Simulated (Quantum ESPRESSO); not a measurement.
# SiC (Moissanite 3C): pressure against volume, fitted and tested on a withheld row

System: SiC (Moissanite 3C), 1 Si and 1 C in the cell, space group F-43m. From the study “SiC (Moissanite 3C): a worked LO-TO splitting”.

Method: DFT LDA, scalar-relativistic, plane waves, JTH PAW pseudopotentials (Quantum ESPRESSO 7.5). Settings shared by all rows: cutoff 60 Ry, 12×12×12 k-mesh, fixed occupations, SCF threshold 1.00e-12 Ry.

Each row is one run; the cell is scaled evenly and the fractional positions agree within 0.0002.

The table, with one value held back (times on 4 MPI ranks of AMD EPYC 7B13 (Zen 3), shared host):

| volume (Å³/atom) | pressure (GPa) | time |
| --- | --- | --- |
| 9.519 | 15.94 | 3.9 s |
| 9.8228 | 7.37 | 3.8 s |
| 10.127 | ? | 4.2 s |
| 10.43 | -6.45 | 4.3 s |
| 10.734 | -11.98 | 4.2 s |

Fit the rows given and predict the pressure at volume = 10.127 Å³/atom.

**Law.** The bulk modulus is B = −dP/d ln V, and it changes with volume, so the pressure is fitted as a parabola in u = ln(V/10.127). In symbols, P = c0 + c1 u + c2 u², with pressure in GPa.

**Fit.** Least squares on 4 rows gives c0 = -0.05989, c1 = -230.605 and c2 = 446.79.

| volume (Å³/atom) | u | computed | fit | computed − fit |
| --- | --- | --- | --- | --- |
| 9.519 | -0.061915 | 15.94 | 15.931 | 0.009 |
| 9.8228 | -0.030499 | 7.37 | 7.389 | -0.019 |
| 10.43 | 0.029481 | -6.45 | -6.470 | 0.020 |
| 10.734 | 0.058211 | -11.98 | -11.970 | -0.010 |

At V = 10.127, where u = 0, the slope gives B = −dP/d ln V = 231 GPa. The fit crosses zero pressure at u = -2.6e-4, V = 10.12 Å³/atom.

**Prediction.** At volume = 10.127 Å³/atom, u = 0, so the law predicts -0.060 GPa. The computed value is -0.05 GPa, 0.010 above the prediction. The row lies between fitted rows, so this is an interpolation.

[Hosts, paths, dates, database ids (printed as entryN), source tags and the programs' standing remarks are cut or masked in the printed files.]
